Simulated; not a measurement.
# B_N in AlN (F-43m), charge +1, part 2 of 2

One charge state (+1) of a substitutional impurity in AlN (F-43m), run in a cell of 54 host atoms with 1 N taken out and 1 B put in.

Plane-wave PAW DFT, r2SCAN; relaxation and single points of a defect supercell at fixed charge in a uniform background.

So far: Starting point; Geometry, r2SCAN.

## (3) Single point

Level of this step: plane-wave PAW DFT, r2SCAN; single point of a charged defect supercell on the structure relaxed with r2SCAN; PAW set soft_1.

The relaxed structure is kept and the sampling changed to a 2×2×2 shifted mesh. This run also reports how far each state near the gap is spread, and the spin density at the nuclei.

The sampling is now a 2×2×2 shifted mesh.

Contents of qp1_M3.point/input.yaml:

```yaml
crystal:
  checkpoint: "../qp1_M3.relax.run"
  host: checkpoint
total_charge: 1
basis:
  ecutwfc: 500
  xc_grid: 2
hamiltonian:
  xc: r2scan
  pseudopotentials: { kind: paw, paw: { folder: soft_1 } }
kpoints:
  mp_grid: { grid: [2, 2, 2], shift: [0.5, 0.5, 0.5] }
magnetization:
  spin_polarized: true
  initial_magnetization: 3
  spin_locking: { lock_magnetization: hard }
scf:
  occupations: { method: fermi_dirac, width: 0.01 }
  max_iter: 80
output:
  forces: true
  eigenvalues: true
  charged_corrections:
    epsilon: 4.64
    static_epsilon: 8.51
    defect_position: [0.416667, 0.416667, 0.416667]
  eigenstates: { localisation: true }
  populations: true
  efg: {}
checkpoint:
  read: "../qp1_M3.relax.run"
  write: "../qp1_M3.point.run"
  compress: false
  write_wavefunctions: false
  write_every: 100000
```

Command:

```bash
$ dft run input.yaml --threads 4 --pin off --max-ram 7536MiB --backend cpu --events-out ev --progress --plain --runs-dir out
```

Numbers of over 12 decimals in the logs are rounded to 6 here.

Log:

```text
[...]
crystal.checkpoint: the structure is that of <dir>, a `relax` run, at its step 5: its result, under r2scan at a charge of 1 e; 54 atoms read, 0 with a starting moment; crystal.structure_sha256 for this input is
[...]
Crystal: 54 atoms, lattice volume = 563.102 Å³
Basis set: ecut = 500 eV, 14331 PW (Γ), exchange–correlation on 144×144×144 points (8 copies of the dense FFT grid, shifted against one another)
Bands: 162, of which v1, the nominal top of the filled ones, is band 107 counted from 1 (106 counted from 0)
Symmetry: 1 space group operations
[...]
k-points: 4 of 8 (time reversal used)
[...]
Stability of the state it starts from, as read at its close in the collinear treatment: not read, because the mixer in use, unlike msr1, does not test its closes by its own steps (another_mixer); its run was given moments
Starting moments: Σ|m| = 3 μB on 54 of 54 sites; this step starts from the density that it was given
[...]
SCF iter  10: F=-24840.620756 eV  HF=-24840.620756 eV  |F-HF|=3.61e-9  |Δ(HF+E_count)|=   7.02e-8  Δρ=1.06e-6 (↑9.37e-7 ↓1.06e-6)  dr2=1.59e-8  dr2_τ=1.76e-10  dr2_m=5.43e-10  M=3.000 μB ∫|m|=3.166 μB  ethr=4.69e-11  ⟨swp⟩=14.1  Hψ=6783  notcnv=0
SCF 1 converged in 10 iterations: F = -24840.620756 eV  dr2 = 1.59e-8
[...]
this state was not tested for a lower state beside it, because the mixer in use, unlike msr1, does not test its closes by its own steps (another_mixer; see scf.mixing.algorithm and scf.lower_state_search)
SCF converged after 10 iterations
Magnetization: 3.0000 μB (108.0000 up, 105.0000 down)
Absolute magnetization: 3.1714 μB (∫|ρ↑−ρ↓|, with the PAW one-centre terms)
[...]
Per-site moments (μB) at R_I (Å): [(-2.18713373489094e-5, 0.779498), (0.000795509, 0.777415), (0.00317178, 0.774599), [... 51 left out ...]
Free energy (F): -24840.620756 eV
[...]
Internal energy: -24840.620756 eV  (E = F + TS)
E sigma→0 (E₀):  -24840.620756 eV
Fermi energy:    8.043187 (↑ 9.162200, ↓ 7.688835) eV
[...]
--- Forces (eV/Å), atoms counted from 1 ---
  atom   1  Al     0.04883762     0.04635696     0.04647593
  atom   2  N     -0.03620295    -0.03421031    -0.03716374
  [... 7 atoms left out ...]
  atom  10  N     -0.00753958    -0.02468159    -0.02626553
  [... 1 atom left out ...]
  atom  12  N     -0.07676888    -0.00516876     0.00585850
  [... 9 atoms left out ...]
  atom  22  N     -0.03011228    -0.00397938    -0.02844390
  [... 1 atom left out ...]
  atom  24  N     -0.00976454    -0.07375234     0.00199143
  [... 1 atom left out ...]
  atom  26  N     -0.02999675    -0.02417217    -0.00914783
  atom  27  Al     0.01008046     0.00110549     0.00702284
  atom  28  B     -0.05124485    -0.04117881    -0.04570579
  atom  29  Al     0.06325048     0.05570856    -0.08203860
  [... 3 atoms left out ...]
  atom  33  Al     0.06151105    -0.08285052     0.06209903
  [... 11 atoms left out ...]
  atom  45  Al    -0.08447633     0.05941595     0.06480315
  [... 9 atoms left out ...]
  max |Σ_I F_I| component: 6.83e-3 eV/Å
--- PAW observables at the nuclei: V_zz in 10²¹ V/m², potentials from the cell's mean, atoms counted from 1 ---
  [... 18 lines on atoms farther from the defect left out ...]
  atom  10  N  V_zz =    -0.373190   η = 0.7163   by run symmetry: allowed
            electrostatic potential = -516.474596 V   contact ρ = 1411.140967 e/Å³   contact ρ_s (e/Å³): all electrons +0.190617, valence +0.258887
  [... 2 lines on atoms farther from the defect left out ...]
  atom  12  N  V_zz =    +0.365864   η = 0.9212   by run symmetry: allowed
[...]
atom  22  N  V_zz =    -0.371743   η = 0.7302   by run symmetry: allowed
[...]
atom  24  N  V_zz =    +0.366710   η = 0.9040   by run symmetry: allowed
[...]
atom  26  N  V_zz =    -0.372499   η = 0.7209   by run symmetry: allowed
[...]
atom  27  Al V_zz =    +3.428550   η = 0.0034   by run symmetry: allowed
[...]
atom  28  B  V_zz =    +0.007487   η = 0.1222   by run symmetry: allowed
[...]
atom  29  Al V_zz =    +3.286042   η = 0.0327   by run symmetry: allowed
[...]
atom  33  Al V_zz =    +3.283761   η = 0.0331   by run symmetry: allowed
[...]
atom  45  Al V_zz =    +3.276964   η = 0.0321   by run symmetry: allowed
[...]
--- Charged-cell corrections in eV (Makov–Payne, q = +1.000 e, ε = 4.640 of the electrons, 8.510 with the ions) ---
[...]
E_corr1          = +0.542727  (monopole, q²α_M/2εL)
  F Makov-Payne    = n/a  (the rows are of the electrons' constant alone; dft place-levels tells what screens the charge)
[...]
--- Band table (eV; the first three rows and the last of 8) ---
[...]
[... further k-points left out ...]
--- Löwdin populations: 54 sites ---
  site symbol       q [e]    m [muB]
     0     Al      1.8756    -0.0003
     1      N      6.0355     0.0012
  [... 7 atoms left out ...]
     9      N      6.0302     0.0641
  [... 1 atom left out ...]
    11      N      6.0287     0.0636
  [... 9 atoms left out ...]
    21      N      6.0304     0.0639
  [... 1 atom left out ...]
    23      N      6.0288     0.0634
  [... 1 atom left out ...]
    25      N      6.0303     0.0640
    26     Al      1.9258     0.0683
    27      B      3.6383     1.9201
    28     Al      1.9296     0.0681
  [... 3 atoms left out ...]
    32     Al      1.9296     0.0680
  [... 11 atoms left out ...]
    44     Al      1.9296     0.0682
  [... 9 atoms left out ...]
  spilling = 0.007884 (of n_electrons = 213.000000)
```

Elapsed: 1.9 min, on 4 threads of Arm Neoverse V1, shared host; peak memory 2.9 GiB; 7.2 min of CPU time.

Reading the cycles: dr2 is the Hartree energy of the density residual (eV), the measure of convergence; HF is the Harris–Foulkes estimate of the energy, which meets the free energy F at convergence.

Under r2SCAN at a 2×2×2 shifted mesh the largest force component on this structure is 0.09 eV/Å.

States next to the filling edge at the first k-point, on the run's own zero (eigenstates.tsv). The participation number counts the atoms that a state is spread over, of 54; bands count from 0.

| spin | band | energy (eV) | occupation | participation | largest share on | share |
| --- | --- | --- | --- | --- | --- | --- |
| down | 99 | 6.286 | 1.00 | 24.3 | N20 | 0.08 |
| down | 100 | 6.328 | 1.00 | 31.0 | N16 | 0.05 |
| down | 101 | 6.376 | 1.00 | 31.8 | N42 | 0.06 |
| down | 102 | 6.377 | 1.00 | 31.8 | N18 | 0.06 |
| down | 103 | 6.604 | 1.00 | 25.3 | N48 | 0.07 |
| down | 104 | 6.604 | 1.00 | 25.3 | N36 | 0.07 |
| down | 105 | 9.014 | 0.00 | 4.3 | B28 | 0.45 |
| down | 106 | 9.264 | 0.00 | 4.3 | B28 | 0.45 |
| down | 107 | 9.266 | 0.00 | 4.3 | B28 | 0.45 |
| down | 108 | 11.661 | 0.00 | 44.5 | Al27 | 0.04 |
| down | 109 | 11.816 | 0.00 | 47.1 | Al19 | 0.04 |
| up | 102 | 6.338 | 1.00 | 29.5 | N18 | 0.07 |
| up | 103 | 6.579 | 1.00 | 23.3 | N48 | 0.08 |
| up | 104 | 6.580 | 1.00 | 23.4 | N36 | 0.07 |
| up | 105 | 7.044 | 1.00 | 5.3 | B28 | 0.40 |
| up | 106 | 7.312 | 1.00 | 5.6 | B28 | 0.38 |
| up | 107 | 7.314 | 1.00 | 5.5 | B28 | 0.38 |
| up | 108 | 11.637 | 0.00 | 44.4 | Al27 | 0.04 |
| up | 109 | 11.766 | 0.00 | 47.9 | Al19 | 0.04 |
| up | 110 | 11.767 | 0.00 | 48.0 | Al45 | 0.04 |
| up | 111 | 12.197 | 0.00 | 50.8 | Al27 | 0.03 |
| up | 112 | 12.562 | 0.00 | 46.5 | Al33 | 0.05 |

Under r2SCAN at the first k-point of a 2×2×2 shifted mesh, the highest filled state is spin up, spread over 6 of 54 atoms, and the lowest empty one, 1.70 eV above it, is spin down, spread over 4 of 54 atoms.

Löwdin populations of the atoms near the centre, and their excess over far atoms of the same element, which can also hold differences between inequivalent host sites (the log counts sites from 0):

| atom | distance from the centre (Å) | electrons | excess |
| --- | --- | --- | --- |
| B28 | 0.01 | 3.638 | - |
| Al29 | 2.09 | 1.930 | 0.051 |
| Al33 | 2.09 | 1.930 | 0.051 |
| Al27 | 2.09 | 1.926 | 0.048 |
| Al45 | 2.10 | 1.930 | 0.051 |
| N10 | 3.11 | 6.030 | -0.009 |
| N22 | 3.11 | 6.030 | -0.009 |
| N12 | 3.11 | 6.029 | -0.010 |

The largest moments in the atoms' spheres: B28 0.98, N34 0.05, N30 0.05, N46 0.05, N10 0.05, N26 0.05 μB.

Isotropic hyperfine couplings from the contact spin densities (Fermi contact term with core polarisation, no dipolar part), the largest:

| atom | isotope | distance from the centre (Å) | contact spin density (e/Å³) | A (MHz) |
| --- | --- | --- | --- | --- |
| Al45 | 27Al | 2.10 | 0.494 | 28.4 |
| Al29 | 27Al | 2.09 | 0.491 | 28.3 |
| Al33 | 27Al | 2.09 | 0.491 | 28.3 |
| Al27 | 27Al | 2.09 | 0.484 | 27.9 |
| B28 | 11B | 0.01 | 0.175 | 12.4 |
| Al7 | 27Al | 4.76 | 0.103 | 6.0 |
| Al19 | 27Al | 4.76 | 0.103 | 6.0 |
| Al3 | 27Al | 4.76 | 0.103 | 6.0 |
| Al9 | 27Al | 4.76 | 0.102 | 5.9 |
| Al21 | 27Al | 4.76 | 0.102 | 5.9 |

From the caveats of place-levels on the r2SCAN run of this state at a 2×2×2 shifted mesh, each cut to its opening words:

- charge +1 (3 μB): its alignment with the host at atomic sites is doubtful: the mean over the far sites moves by -0.0676 eV from their farther parts to their nearer, more than [...]
- charge +1 (3 μB): flagged: stability check not made

## (4) Summary of results

* charge: +1
* total moment: 3.00 μB, locked in the input
* energy gained in the first finished relaxation of this state as set up: 3.39 eV, from the randomly displaced start
* largest displacement from the ideal sites: 0.20 Å
* neighbours of B28: Al 2.09, Al 2.09, Al 2.09, Al 2.10, N 3.11, N 3.11, N 3.11, N 3.12, N 3.12, N 3.12, N 3.12, N 3.12, N 3.12, N 3.12 Å
* correction by place-levels, image charge and alignment (r2SCAN): 0.27 eV
* move of B28 off its site: 0.01 Å
* highest filled state at the first k-point: spin up, spread over 6 of 54 atoms
* lowest empty state at the first k-point: 1.70 eV above it, spin down, spread over 4 of 54 atoms
* largest contact hyperfine coupling: 28 MHz (27Al, Al45)

**Reading.** At charge +1 the cell relaxes by 3.39 eV from its start (a figure that depends in part on that start) in its first finished relaxation; after the last one (r2SCAN) atoms stand up to 0.20 Å from the ideal sites; at the first k-point the highest filled state is spread over 6 of 54 atoms and the lowest empty one lies 1.70 eV above it. place-levels (r2SCAN) holds charge +1 at 3 μB (lowest) and 1 μB (0.30 eV over the lowest), and puts (+1/0) at 1.66 eV above the valence top, with a gap of 3.92 eV. The energy fell by 3.392 eV from the randomly displaced start; against the sites as typed, Al27 ends farthest off, by 0.20 Å, once the mean shift is taken out. Against a neutral run at the same places, place-levels reads the difference in charge as narrow (0.46 Å where it is widest against the cell, wide from 1.31 Å); the carrier so read can be that of either run. Limits: r2SCAN makes the gap too small and tends to spread out bound carriers.

[Logs are printed without paths, hosts, clocks, repeated set-up lines and the standing remarks that a program may print on its own settings, such as how far it seeks lower states.]

[Hosts, paths, dates, database ids (printed as entryN), source tags and the programs' standing remarks are cut or masked in the printed files.]

[A defect's name tells the site on which it was built; relaxed atoms can leave that site.]

[For some hosts the program warned that the k-mesh of the response run may be too coarse for force constants and the static dielectric constant; such warnings are not shown here.]
